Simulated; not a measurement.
# Al_H (−2) in a 64-atom cell of AlH3 (Fd-3m)

Wanted: the geometry of Al_H at charge −2 in AlH3 (Fd-3m), and the states that it brings. We take a cell of 64 host atoms with 1 H taken out and 1 Al put in.

Calculated with an electronic-structure code; plane-wave PAW DFT, PBEsol and r2SCAN; relaxation and single points of a defect supercell at fixed charge in a uniform background.

## 1. The starting structure

The cell holds 64 atoms: 17 Al and 47 H. Its edges and angles: a = 9.021 Å, b = 9.021 Å, c = 9.021 Å, α = 90.0°, β = 90.0°, γ = 90.0°. It derives from AlH3 (space group Fd-3m). Nearest the centre at fractional (0.500, 0.697, 0.500): Al32 at 0.00 Å, Al16 at 1.72 Å, Al6 at 1.72 Å, H58 at 2.36 Å, H48 at 2.36 Å, H42 at 2.36 Å, H64 at 2.36 Å, H20 at 2.51 Å. The cell carries charge −2.

The host's dielectric constants go in as inputs: 3.61 for the electrons alone, 7.73 with the ions, from a response run on this crystal (DFPT, PBEsol) at that run's own cell.

The cell's shortest repeat is 9.0 Å.

Spin is on, and the cell's moment is fixed at 2 μB.

## 2. Relaxation, PBEsol

Each atom starts 0.05 Å or so off its site in a random direction: a symmetric start keeps its symmetry, and would miss off-centre moves and Jahn–Teller distortions. Forces are taken at one point at (¼, ¼, ¼). The cell holds 2 electrons more than the neutral one, with a uniform background that keeps it neutral on the whole. The moment is locked at 2 μB to get this spin state; other moments, where tried, are runs of their own.

qm2_M2.relax/input.yaml

```yaml
crystal:
  lattice:
    - [9.02102757, 0.0, 0.0]
    - [0.0, 9.02102757, 0.0]
    - [0.0, 0.0, 9.02102757]
  atoms:
    - { symbol: Al, position: [0.125, 0.375, 0.875] }
    - { symbol: Al, position: [0.125, 0.875, 0.375] }
    - { symbol: Al, position: [0.625, 0.375, 0.375] }
    - { symbol: Al, position: [0.625, 0.875, 0.875] }
    - { symbol: Al, position: [0.375, 0.125, 0.875] }
    - { symbol: Al, position: [0.375, 0.625, 0.375] }
    - { symbol: Al, position: [0.875, 0.125, 0.375] }
    - { symbol: Al, position: [0.875, 0.625, 0.875] }
    - { symbol: Al, position: [0.375, 0.375, 0.625] }
    - { symbol: Al, position: [0.375, 0.875, 0.125] }
    - { symbol: Al, position: [0.875, 0.375, 0.125] }
    - { symbol: Al, position: [0.875, 0.875, 0.625] }
    - { symbol: Al, position: [0.125, 0.125, 0.625] }
    - { symbol: Al, position: [0.125, 0.625, 0.125] }
    - { symbol: Al, position: [0.625, 0.125, 0.125] }
    - { symbol: Al, position: [0.625, 0.625, 0.625] }
    - { symbol: H, position: [0.0, 0.0, 0.30329928] }
    - { symbol: H, position: [0.0, 0.5, 0.80329928] }
    - { symbol: H, position: [0.5, 0.0, 0.80329928] }
    - { symbol: H, position: [0.5, 0.5, 0.30329928] }
    - { symbol: H, position: [0.0, 0.0, 0.69670072] }
    - { symbol: H, position: [0.0, 0.5, 0.19670072] }
    - { symbol: H, position: [0.5, 0.0, 0.19670072] }
    - { symbol: H, position: [0.5, 0.5, 0.69670072] }
    - { symbol: H, position: [0.0, 0.30329928, 0.0] }
    - { symbol: H, position: [0.0, 0.80329928, 0.5] }
    - { symbol: H, position: [0.5, 0.30329928, 0.5] }
    - { symbol: H, position: [0.5, 0.80329928, 0.0] }
    - { symbol: H, position: [0.0, 0.19670072, 0.5] }
    - { symbol: H, position: [0.0, 0.69670072, 0.0] }
    - { symbol: H, position: [0.5, 0.19670072, 0.0] }
    - { symbol: H, position: [0.5, 0.69670072, 0.5] }
    - { symbol: H, position: [0.30329928, 0.0, 0.0] }
    - { symbol: H, position: [0.30329928, 0.5, 0.5] }
    - { symbol: H, position: [0.80329928, 0.0, 0.5] }
    - { symbol: H, position: [0.80329928, 0.5, 0.0] }
    - { symbol: H, position: [0.19670072, 0.0, 0.5] }
    - { symbol: H, position: [0.19670072, 0.5, 0.0] }
    - { symbol: H, position: [0.69670072, 0.0, 0.0] }
    - { symbol: H, position: [0.69670072, 0.5, 0.5] }
    - { symbol: H, position: [0.25, 0.25, 0.94670072] }
    - { symbol: H, position: [0.25, 0.75, 0.44670072] }
    - { symbol: H, position: [0.75, 0.25, 0.44670072] }
    - { symbol: H, position: [0.75, 0.75, 0.94670072] }
    - { symbol: H, position: [0.25, 0.25, 0.55329928] }
    - { symbol: H, position: [0.25, 0.75, 0.05329928] }
    - { symbol: H, position: [0.75, 0.25, 0.05329928] }
    - { symbol: H, position: [0.75, 0.75, 0.55329928] }
    - { symbol: H, position: [0.25, 0.44670072, 0.75] }
    - { symbol: H, position: [0.25, 0.94670072, 0.25] }
    - { symbol: H, position: [0.75, 0.44670072, 0.25] }
    - { symbol: H, position: [0.75, 0.94670072, 0.75] }
    - { symbol: H, position: [0.25, 0.05329928, 0.75] }
    - { symbol: H, position: [0.25, 0.55329928, 0.25] }
    - { symbol: H, position: [0.75, 0.05329928, 0.25] }
    - { symbol: H, position: [0.75, 0.55329928, 0.75] }
    - { symbol: H, position: [0.44670072, 0.25, 0.75] }
    - { symbol: H, position: [0.44670072, 0.75, 0.25] }
    - { symbol: H, position: [0.94670072, 0.25, 0.25] }
    - { symbol: H, position: [0.94670072, 0.75, 0.75] }
    - { symbol: H, position: [0.05329928, 0.25, 0.75] }
    - { symbol: H, position: [0.05329928, 0.75, 0.25] }
    - { symbol: H, position: [0.55329928, 0.25, 0.25] }
    - { symbol: H, position: [0.55329928, 0.75, 0.75] }
  supercell: [1, 1, 1]
  defects: [{ substitution: { at: 31, symbol: Al } }]
total_charge: -2
basis:
  ecutwfc: 420
  xc_grid: 2
hamiltonian:
  xc: pbesol
kpoints:
  mp_grid: { grid: [1, 1, 1], shift: [0.25, 0.25, 0.25] }
magnetization:
  spin_polarized: true
  initial_magnetization: 2
  spin_locking: { lock_magnetization: hard }
scf:
  occupations: { method: fixed }
  max_iter: 80
output:
  forces: true
  charged_corrections: { epsilon: 3.61, static_epsilon: 7.73 }
relax:
  f_tol: 0.02
  max_steps: 80
  random_displacement: { amplitude: 0.05, seed: 3765 }
checkpoint:
  write: "../qm2_M2.relax.run"
  compress: false
  write_wavefunctions: true
  write_every: 100000
```

Started as:

```bash
$ dft run input.yaml --threads 4 --pin off --max-ram 7536MiB --backend cpu --events-out ev --progress --plain --runs-dir out
```

Numbers of over 12 decimals in the logs are rounded to 6 here.

Output:

```text
[... repeated set-up lines and file paths are left out, and long positions are rounded to six places ...]
Engine: dft, aarch64-unknown-linux-gnu
Pseudopotentials: kind: paw
Pseudopotential: Al, paw, valence charge 3, recommended cutoff 420 eV (normal), Al.paw
Pseudopotential: H, paw, valence charge 1, recommended cutoff 420 eV (normal), H.paw
Functional definition: PBEsol
  exchange = pbesol_x
  correlation = pbesol_c
Crystal: 64 atoms, lattice volume = 734.122 Å³
Basis set: ecut = 420 eV, 14363 PW (Γ), exchange–correlation on 128×128×128 points (8 copies of the dense FFT grid, shifted against one another)
Bands: 115, of which v1, the nominal top of the filled ones, is band 50 counted from 1 (49 counted from 0)
Symmetry: 1 space group operations
k-points: 1
Non-local potential: Al, projectors of the file, l = 0: 2, l = 1: 2, l = 2: 1
Non-local potential: H, projectors of the file, l = 0: 2, l = 1: 1
PAW form: soft (Blöchl's): semilocal exchange-correlation on the pseudo side does not see the compensation charge
PAW frozen core: Al, regenerated for the run's functional, and the local potential with it (the file was generated under x = pbe(κ = 0.804, μ = 0.219515), c = pbe(β = 0.066725))
PAW one-centre angular grid: Al, 110 points (default); XC on 64 Gauss nodes
PAW one-centre angular grid: H, 110 points (default); XC on 64 Gauss nodes
Initial density: superposition of atomic densities (chi_scale 0.1, normalization cell, long waves kept (reshape's long-wave potential 0.07 eV rms))
Starting moments: Σ|m| = 2 μB on 64 of 64 sites
Initial wavefunctions: pseudopotential atomic-orbital guess
Functional: x = pbesol(κ = 0.804, μ = 0.123457), c = pbesol(β = 0.046)
SCF iter   1: F=—  HF=-9644.259223 eV  |F-HF|=—  |Δ(HF+E_count)|=         —  Δρ=3.72e-2 (↑3.67e-2 ↓3.72e-2)  dr2=4.00e1  dr2_m=1.43e-1  M=2.000 μB ∫|m|=2.013 μB  β_m=0.30  ethr=3.10e-3  ⟨swp⟩=5.0  Hψ=800  notcnv=0  defer=122
preconditioner: auto → Resta (q_TF=auto, 1.957 Å⁻¹)  ε∞=2.5  [insulator: Δε(μ)=0.995 eV  Ē_g=11.168 eV  n_scr=80 (ndim 8)  ℏωp=13.7 eV  f_vac=0.007  ε∞_Penn≈2.5]
spin=Collinear: Resta preconditioning applied to the charge; magnetization (m = ρ↑ − ρ↓) channel mixes plain (no charge-response kernel on spin).
SCF iter   2: F=—  HF=-9636.642197 eV  |F-HF|=—  |Δ(HF+E_count)|=    7.62e0  Δρ=2.51e-2 (↑2.39e-2 ↓2.51e-2)  dr2=1.65e1  dr2_m=4.87e-2  M=2.000 μB ∫|m|=2.005 μB  β_m=0.56  ethr=3.10e-3  ⟨swp⟩=3.5  Hψ=361  notcnv=0  defer=122
SCF iter   3: F=—  HF=-9630.925154 eV  |F-HF|=—  |Δ(HF+E_count)|=    5.72e0  Δρ=3.26e-3 (↑3.21e-3 ↓3.26e-3)  dr2=5.30e-1  dr2_m=4.87e-3  M=2.000 μB ∫|m|=2.032 μB  β_m=0.59  ethr=3.10e-3  ⟨swp⟩=2.0  Hψ=355  notcnv=0  defer=121
SCF iter   4: F=—  HF=-9630.903088 eV  |F-HF|=—  |Δ(HF+E_count)|=   2.21e-2  Δρ=1.31e-3 (↑1.31e-3 ↓1.22e-3)  dr2=6.23e-2  dr2_m=4.88e-4  M=2.000 μB ∫|m|=2.048 μB  β_m=0.79  ethr=5.30e-4  ⟨swp⟩=3.0  Hψ=203  notcnv=0  defer=126
SCF iter   5: F=—  HF=-9630.972072 eV  |F-HF|=—  |Δ(HF+E_count)|=   6.90e-2  Δρ=4.53e-4 (↑4.53e-4 ↓3.45e-4)  dr2=2.28e-2  dr2_m=1.18e-4  M=2.000 μB ∫|m|=2.056 μB  β_m=0.81  ethr=6.23e-5  ⟨swp⟩=3.0  Hψ=202  notcnv=0  defer=126
SCF iter   6: F=—  HF=-9630.976206 eV  |F-HF|=—  |Δ(HF+E_count)|=   4.13e-3  Δρ=1.47e-4 (↑1.47e-4 ↓1.19e-4)  dr2=1.59e-3  dr2_m=1.28e-5  M=2.000 μB ∫|m|=2.056 μB  β_m=0.79  ethr=2.28e-5  ⟨swp⟩=2.5  Hψ=209  notcnv=0  defer=126
SCF iter   7: F=—  HF=-9630.977949 eV  |F-HF|=—  |Δ(HF+E_count)|=   1.74e-3  Δρ=4.72e-5 (↑4.72e-5 ↓4.59e-5)  dr2=1.22e-4  dr2_m=9.86e-7  M=2.000 μB ∫|m|=2.057 μB  β_m=0.83  ethr=1.59e-6  ⟨swp⟩=2.5  Hψ=265  notcnv=0  defer=126
SCF iter   8: F=—  HF=-9630.978378 eV  |F-HF|=—  |Δ(HF+E_count)|=   4.29e-4  Δρ=1.55e-5 (↑1.55e-5 ↓1.20e-5)  dr2=1.27e-5  dr2_m=2.16e-7  M=2.000 μB ∫|m|=2.056 μB  β_m=0.81  ethr=1.22e-7  ⟨swp⟩=3.0  Hψ=219  notcnv=0  defer=126
SCF iter   9: F=-9630.978420 eV  HF=-9630.978415 eV  |F-HF|=5.23e-6  |Δ(HF+E_count)|=   3.73e-5  Δρ=4.08e-6 (↑4.08e-6 ↓3.81e-6)  dr2=6.98e-7  dr2_m=2.14e-8  M=2.000 μB ∫|m|=2.056 μB  ethr=1.00e-8  ⟨swp⟩=4.0  Hψ=452  notcnv=0
SCF 1 converged in 9 iterations: F = -9630.978420 eV  dr2 = 6.98e-7
  greatest PAW one-centre occupation: 0.689 electrons in one spin orbital (limit 2), on the Al atom at site 31 (counted from 0), in its partial waves of l = 0
relax step   1: F+E_penalty+E_count = -9630.97842009 eV  Δ(F+E_penalty+E_count) = +0.000e0 eV  max|allowed force component| = 1.572e1 eV/Å  Δτ_max = 0.0000 Å  (9 SCF iters, dr2 threshold 1.00e-5 eV, accepted)
[... the SCF cycles and remarks between the steps are left out from here to the last step ...]
relax step   2: F+E_penalty+E_count = -9638.06687026 eV  Δ(F+E_penalty+E_count) = -7.088e0 eV  max|allowed force component| = 7.761e0 eV/Å  Δτ_max = 0.1949 Å  (7 SCF iters, dr2 threshold 1.00e-4 eV, accepted)
relax step   3: F+E_penalty+E_count = -9640.14060896 eV  Δ(F+E_penalty+E_count) = -2.074e0 eV  max|allowed force component| = 4.166e0 eV/Å  Δτ_max = 0.1948 Å  (7 SCF iters, dr2 threshold 1.00e-4 eV, accepted)
relax step   4: F+E_penalty+E_count = -9641.25826462 eV  Δ(F+E_penalty+E_count) = -1.118e0 eV  max|allowed force component| = 4.086e0 eV/Å  Δτ_max = 0.1947 Å  (9 SCF iters, dr2 threshold 1.00e-4 eV, accepted)
relax step   5: F+E_penalty+E_count = -9642.06758903 eV  Δ(F+E_penalty+E_count) = -8.093e-1 eV  max|allowed force component| = 2.547e0 eV/Å  Δτ_max = 0.1964 Å  (6 SCF iters, dr2 threshold 1.00e-4 eV, accepted)
relax step   6: F+E_penalty+E_count = -9642.59108981 eV  Δ(F+E_penalty+E_count) = -5.235e-1 eV  max|allowed force component| = 1.393e0 eV/Å  Δτ_max = 0.1932 Å  (6 SCF iters, dr2 threshold 1.00e-4 eV, accepted)
relax step   7: F+E_penalty+E_count = -9642.98983129 eV  Δ(F+E_penalty+E_count) = -3.987e-1 eV  max|allowed force component| = 7.618e-1 eV/Å  Δτ_max = 0.1949 Å  (6 SCF iters, dr2 threshold 1.00e-4 eV, accepted)
relax step   8: F+E_penalty+E_count = -9643.30632266 eV  Δ(F+E_penalty+E_count) = -3.165e-1 eV  max|allowed force component| = 5.251e-1 eV/Å  Δτ_max = 0.1950 Å  (6 SCF iters, dr2 threshold 1.00e-4 eV, accepted)
relax step   9: F+E_penalty+E_count = -9643.55074112 eV  Δ(F+E_penalty+E_count) = -2.444e-1 eV  max|allowed force component| = 4.382e-1 eV/Å  Δτ_max = 0.2000 Å  (6 SCF iters, dr2 threshold 8.25e-5 eV, accepted)
relax step  10: F+E_penalty+E_count = -9643.68819164 eV  Δ(F+E_penalty+E_count) = -1.375e-1 eV  max|allowed force component| = 2.397e-1 eV/Å  Δτ_max = 0.1949 Å  (6 SCF iters, dr2 threshold 9.12e-5 eV, accepted)
relax step  11: F+E_penalty+E_count = -9643.73051303 eV  Δ(F+E_penalty+E_count) = -4.232e-2 eV  max|allowed force component| = 1.187e-1 eV/Å  Δτ_max = 0.2000 Å  (7 SCF iters, dr2 threshold 1.72e-5 eV, accepted)
relax step  12: F+E_penalty+E_count = -9643.66112608 eV  Δ(F+E_penalty+E_count) = +6.939e-2 eV  max|allowed force component| = 3.083e-1 eV/Å  Δτ_max = 0.2000 Å  (7 SCF iters, dr2 threshold 3.45e-6 eV, rejected (line search))
relax step  13: F+E_penalty+E_count = -9643.74198278 eV  Δ(F+E_penalty+E_count) = -1.147e-2 eV  max|allowed force component| = 6.629e-2 eV/Å  Δτ_max = 0.0588 Å  (10 SCF iters, accepted)
relax step  14: F+E_penalty+E_count = -9643.74373052 eV  Δ(F+E_penalty+E_count) = -1.748e-3 eV  max|allowed force component| = 2.200e-2 eV/Å  Δτ_max = 0.0252 Å  (6 SCF iters, dr2 threshold 1.08e-6 eV, accepted)
relax step  15: F+E_penalty+E_count = -9643.73851662 eV  Δ(F+E_penalty+E_count) = +5.214e-3 eV  max|allowed force component| = 1.429e-1 eV/Å  Δτ_max = 0.0495 Å  (8 SCF iters, rejected (line search))
SCF iter   1: F=—  HF=-9643.747164 eV  |F-HF|=—  |Δ(HF+E_count)|=         —  Δρ=8.16e-4 (↑7.42e-4 ↓8.16e-4)  dr2=1.24e-2  dr2_m=6.47e-5  M=2.000 μB ∫|m|=2.067 μB  β_m=0.30  ethr=1.21e-4  ⟨swp⟩=5.0  Hψ=433  notcnv=0  defer=122
SCF iter   2: F=—  HF=-9643.745574 eV  |F-HF|=—  |Δ(HF+E_count)|=   1.59e-3  Δρ=5.77e-4 (↑5.22e-4 ↓5.77e-4)  dr2=5.96e-3  dr2_m=3.45e-5  M=2.000 μB ∫|m|=2.067 μB  β_m=0.64  ethr=1.24e-5  ⟨swp⟩=1.0  Hψ=246  notcnv=0  defer=116
SCF iter   3: F=—  HF=-9643.744215 eV  |F-HF|=—  |Δ(HF+E_count)|=   1.36e-3  Δρ=4.72e-5 (↑4.72e-5 ↓3.46e-5)  dr2=1.23e-4  dr2_m=2.76e-6  M=2.000 μB ∫|m|=2.067 μB  β_m=0.62  ethr=5.96e-6  ⟨swp⟩=2.5  Hψ=223  notcnv=0  defer=120
SCF iter   4: F=—  HF=-9643.744198 eV  |F-HF|=—  |Δ(HF+E_count)|=   1.67e-5  Δρ=1.67e-5 (↑1.67e-5 ↓1.19e-5)  dr2=9.18e-6  dr2_m=3.77e-7  M=2.000 μB ∫|m|=2.067 μB  β_m=0.67  ethr=1.23e-7  ⟨swp⟩=2.0  Hψ=151  notcnv=0  defer=114
SCF iter   5: F=—  HF=-9643.744391 eV  |F-HF|=—  |Δ(HF+E_count)|=   1.93e-4  Δρ=6.30e-6 (↑6.30e-6 ↓4.71e-6)  dr2=1.04e-6  dr2_m=6.79e-8  M=2.000 μB ∫|m|=2.067 μB  β_m=0.75  ethr=9.18e-9  ⟨swp⟩=2.0  Hψ=180  notcnv=0  defer=114
SCF iter   6: F=—  HF=-9643.744392 eV  |F-HF|=—  |Δ(HF+E_count)|=   8.16e-7  Δρ=2.02e-6 (↑2.02e-6 ↓1.47e-6)  dr2=1.56e-7  dr2_m=9.07e-9  M=2.000 μB ∫|m|=2.067 μB  β_m=0.80  ethr=1.04e-9  ⟨swp⟩=2.0  Hψ=208  notcnv=0  defer=114
iter 7 did not close the SCF: its close was put off for a magnetic moment that had not settled (scf_convergence_deferred on its scf_iter line)
SCF iter   7: F=-9643.744392 eV  HF=-9643.744392 eV  |F-HF|=2.20e-8  |Δ(HF+E_count)|=   1.65e-7  Δρ=4.80e-7 (↑4.72e-7 ↓4.80e-7)  dr2=1.09e-8  dr2_m=5.80e-10  M=2.000 μB ∫|m|=2.067 μB  β_m=0.90  ethr=1.00e-10  ⟨swp⟩=4.0  Hψ=472  notcnv=0
SCF iter   8: F=-9643.744392 eV  HF=-9643.744392 eV  |F-HF|=9.82e-10  |Δ(HF+E_count)|=   2.61e-8  Δρ=1.46e-7 (↑1.46e-7 ↓1.25e-7)  dr2=1.48e-9  dr2_m=2.53e-11  M=2.000 μB ∫|m|=2.067 μB  ethr=1.09e-11  ⟨swp⟩=1.0  Hψ=455  notcnv=0
SCF 16 converged in 8 iterations: F = -9643.744392 eV  dr2 = 1.48e-9
relax step  16: F+E_penalty+E_count = -9643.74439221 eV  Δ(F+E_penalty+E_count) = -6.617e-4 eV  max|allowed force component| = 1.423e-2 eV/Å  Δτ_max = 0.0092 Å  (8 SCF iters, accepted)
NSCF: frozen V_eff on 1 k-points
the band table was solved once a step of the walk had ended and its energy, with any forces and stress, was formed, with the checks that follow a solve (1714 applications of the Hamiltonian). They found nothing against the state; [...]
SCF converged after 8 iterations
Stability checked in part: among states of this total moment the steps that led to this state did not find it unstable. No probe was made; neither looks for a lower state of another moment (fixed_total_moment; see scf.lower_state_search)
Magnetization: 2.0000 μB (51.0000 up, 49.0000 down)
Absolute magnetization: 2.0697 μB (∫|ρ↑−ρ↓|, with the PAW one-centre terms)
Spin contamination: 0.0044 ħ² per cell (⟨S²⟩ above its minimum at these occupations)
Per-site moments (μB) at R_I (Å): [(0.00771607, 0.707850), (0.010016, 0.695318), (0.00215965, 0.702728), [... 61 left out ...]
Free energy (F): -9643.744392 eV
Harris-Foulkes:  -9643.744392 eV  (|F-HF|=9.82e-10)
Internal energy: -9643.744392 eV  (E = F + TS)
E sigma→0 (E₀):  -9643.744392 eV
Fermi energy:    3.029995 (↑ 3.029995, ↓ 1.322671) eV
--- Per-component energies (eV) ---
  E_band       = -349.204815
  E_kinetic    = 1066.100049
  E_local      = -1521.667759  (includes V_loc(G=0)·N_el)
  E_nonlocal   = 241.638124
  E_hartree    = 505.857530
  E_xc         = -1099.194139
  E_vxc        = -1055.018636  (∫ρ·V_xc dr)
  E_paw        = -7754.503286  (= ΣΔE_a)
  E_vpaw       = -91.913324  (= ΣTr[D̂ρ^β])
  E_aug_tail   = -0.058378  (compensation charges beyond the density's cutoff)
  E_ewald      = -1082.241897
  E_core_change = 0.325363  (= ΣΔE_core)
  E_smearing   = -0.000000  (= −TS)
  E_closure    = -0.000000  (closes the sum)
  E_deformation_potential = -15.502124  (in the stress; not in F)
  Σ components = -9643.744392   (vs F -9643.744392, Δ=0.00e0)
--- Forces (eV/Å), atoms counted from 1 ---
  atom   1  Al     0.00046616     0.00295946     0.00171378
  atom   2  Al     0.00351929     0.00117333     0.00608724
  [... 3 atoms left out ...]
  atom   6  Al     0.00124537    -0.01422746     0.00250808
  [... 9 atoms left out ...]
  atom  16  Al    -0.00067434    -0.00356081     0.00207704
  [... 3 atoms left out ...]
  atom  20  H     -0.00363414     0.00527487     0.00183627
  [... 3 atoms left out ...]
  atom  24  H      0.00149003     0.00769169     0.00120172
  [... 7 atoms left out ...]
  atom  32  Al     0.00261299     0.00049340     0.00713233
  [... 1 atom left out ...]
  atom  34  H      0.00172836     0.00470578    -0.00294788
  [... 7 atoms left out ...]
  atom  42  H     -0.00309180     0.00041967    -0.00058404
  [... 5 atoms left out ...]
  atom  48  H     -0.00126175    -0.00079603     0.00163131
  [... 9 atoms left out ...]
  atom  58  H      0.00014073     0.00201147    -0.00462969
  [... 5 atoms left out ...]
  atom  64  H      0.00250726    -0.00219387    -0.00161998
  max |Σ_I F_I| component: 1.57e-5 eV/Å
--- Charged-cell corrections in eV (Makov–Payne, q = -2.000 e, ε = 7.730) ---
  F (periodic)     = -9643.744392  (uncorrected; the corrections below are reported, never added to it)
  E_corr1          = +1.171794  (monopole, q²α_M/2εL)
  F Makov-Payne    = -9642.572599  (F + E_corr1; no measured alignment; for a localised charge, not one spread in a band: unchecked)
  no potential alignment in this run, which stands beside a crystal: run the host's input off dft write-host-input, and read the two finished runs by dft place-levels (neither reads a slab, a wire or a sheet, whose cell leaves a vacuum)
--- Band table (eV) ---
  k-point 0 ↑: bands = ["-8.6795", "-8.1738", "-8.1454", "-8.0064", [... 107 left out ...] "9.8049", "9.8611", "9.9208", "10.0845"]
  k-point 0 ↓: bands = ["-8.6175", "-8.1213", "-8.0855", "-7.9421", [... 107 left out ...] "9.8907", "9.9387", "9.9854", "10.1646"]
--- Relaxed structure (16 steps of the walk, 14 accepted, 0 SCFs on fresh bases) ---
  F+E_penalty+E_count = -9643.74439221 eV   max|allowed force component| = 1.423e-2 eV/Å
  atoms:
    - { symbol: Al, position: [0.124255, 0.368306, 0.876012] }
    - { symbol: Al, position: [0.122021, 0.872290, 0.370694] }
    [... 3 atoms left out ...]
    - { symbol: Al, position: [0.393569, 0.642614, 0.394107] }
    [... 9 atoms left out ...]
    - { symbol: Al, position: [0.607436, 0.633991, 0.607952] }
    [... 3 atoms left out ...]
    - { symbol: H, position: [0.500925, 0.500057, 0.304207] }
    [... 3 atoms left out ...]
    - { symbol: H, position: [0.500550, 0.496930, 0.701156] }
    [... 7 atoms left out ...]
    - { symbol: Al, position: [0.500519, 0.916601, 0.500163] }
    [... 1 atom left out ...]
    - { symbol: H, position: [0.303686, 0.500068, 0.501461] }
    [... 7 atoms left out ...]
    - { symbol: H, position: [0.241748, 0.749355, 0.444635] }
    [... 5 atoms left out ...]
    - { symbol: H, position: [0.745595, 0.757679, 0.551362] }
    [... 9 atoms left out ...]
    - { symbol: H, position: [0.443951, 0.749360, 0.242297] }
    [... 5 atoms left out ...]
    - { symbol: H, position: [0.550700, 0.757687, 0.746108] }
```

The job ended after 97 s (4 threads of Arm Neoverse V1, shared host; peak memory 1.2 GiB; 6.3 min of CPU time).

The steps of the relaxation:

```tsv
step	energy less that of the first step (eV)	largest force component (eV/Å)
1	0.0000	15.7209
2	-7.0885	7.7607
3	-9.1622	4.1656
4	-10.2798	4.0863
5	-11.0892	2.5473
6	-11.6127	1.3928
7	-12.0114	0.7618
8	-12.3279	0.5251
9	-12.5723	0.4382
10	-12.7098	0.2397
11	-12.7521	0.1187
12	-12.6827	0.3083
13	-12.7636	0.0663
14	-12.7653	0.0220
15	-12.7601	0.1429
16	-12.7660	0.0142
```

Relaxation steps 12, 15 were tried and not accepted.

The atoms that moved most (Å, from the sites as typed, ahead of the random displacement, the mean shift of all atoms taken out):

```tsv
atom	dx	dy	dz	length
Al32	0.010	1.979	0.001	1.979
Al6	0.173	0.154	0.172	0.288
Al16	-0.153	0.076	-0.154	0.230
H30	-0.002	-0.191	-0.001	0.191
H54	0.084	0.085	0.082	0.145
H56	-0.074	0.071	-0.074	0.126
H39	-0.014	-0.083	0.084	0.119
H21	0.083	-0.082	-0.013	0.117
```

The largest force component ends at 0.0142 eV/Å, within the tolerance of 0.02 eV/Å. The energy fell by 12.77 eV, counted from the randomly displaced start.

Neighbours of Al32 at the end:

```tsv
atom	distance (Å)
H48	2.675
H64	2.680
H23	2.762
H37	2.771
H35	2.795
H19	2.804
H58	2.819
Al6	2.821
H42	2.824
```

(Part 1 of 2 ends here.)

[Logs are printed without paths, hosts, clocks, repeated set-up lines and the standing remarks that a program may print on its own settings, such as how far it seeks lower states.]

[Hosts, paths, dates, database ids (printed as entryN), source tags and the programs' standing remarks are cut or masked in the printed files.]

[A defect's name tells the site on which it was built; relaxed atoms can leave that site.]

[For some hosts the program warned that the k-mesh of the response run may be too coarse for force constants and the static dielectric constant; such warnings are not shown here.]
